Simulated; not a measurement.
Entries from a set of simulations; values are calculated unless marked as measured.

### Bands by layer and vacuum level of the (110) face of CsCl-type AlCo (8-atom slab)

The cell holds 8 atoms: 4 Al and 4 Co. Its edges and angles: a = 2.819 Å, b = 3.987 Å, c = 21.981 Å, α = 90.0°, β = 90.0°, γ = 90.0°. It derives from AlCo. How the cell was made: stoichiometric; both faces alike; atoms in the cell: 8.; then relaxed. Regions: L1, 2 atoms (1 Al and 1 Co); L2, 2 atoms (1 Al and 1 Co); L3, 2 atoms (1 Al and 1 Co); rest, 2 atoms (1 Al and 1 Co). Vacuum lies along c.

| Quantity | Value |
| --- | --- |
| method | DFT, PBEsol, plane-wave PAW, scalar-relativistic; PAW set soft_1 |
| program | unnamed code |
| settings of one run | cutoff 420 eV, 14×10×1 k-mesh, Fermi-Dirac occupations, smearing width 0.05 eV, collinear spin, photon energies (21.2, 100, 1486.7, 5414.7, 8047.8) eV, gaussian fwhm 0.3 eV, lorentzian fwhm at zero 0.1 eV, lorentzian slope 0.08 eV per eV, sample temperature 300 K, light linear, analyser angle 10 deg from the beam (unpolarised) or the polarisation (linear), emission gaussian fwhm 0.2 eV, emission angle 60 deg from the normal, DOS method Gaussian, spectral half width 0.15 eV, supercell matrix ([1, 0, 0], [0, 1, 0], [0, 0, 1]), primitive lattice ([2.819403, 0.0, 0.0], [0.0, 3.987238, 0.0], [0.0, 0.0, 21.980857]) Å, paw, PAW set soft 1, starting moments 0 2 0 2 0 2 0 2 μB |
| cost | 2 runs, 6 min in all on 4 threads of Intel Xeon at 2.50GHz (Skylake/Cascade Lake), shared host (the runs of this entry) |
| notes | The program’s warnings: moment headroom below auto, seeded moment not kept and xc potential rough in thin density. |
| work function | 4.95 eV |
| Co 3d centre of the filled part above −10 eV, from the plotted curve, layer 1 | -1.37 eV |
| Co 3d centre of the filled part above −10 eV, from the plotted curve, layer 3 | -1.72 eV |

The Fermi level of the (110) face of CsCl-type AlCo (8-atom slab) lies 4.95 eV below the vacuum. Only the strongest levels a point were stored, too few to count surface states.

[Hosts, paths, dates, database ids (printed as entryN), source tags and the programs' standing remarks are cut or masked in the printed files.]

[Maps of the electrostatic potential energy from the program leave out the sawtooth potential of an applied field or a dipole correction, so their vacuum need not be flat; work functions include it.]
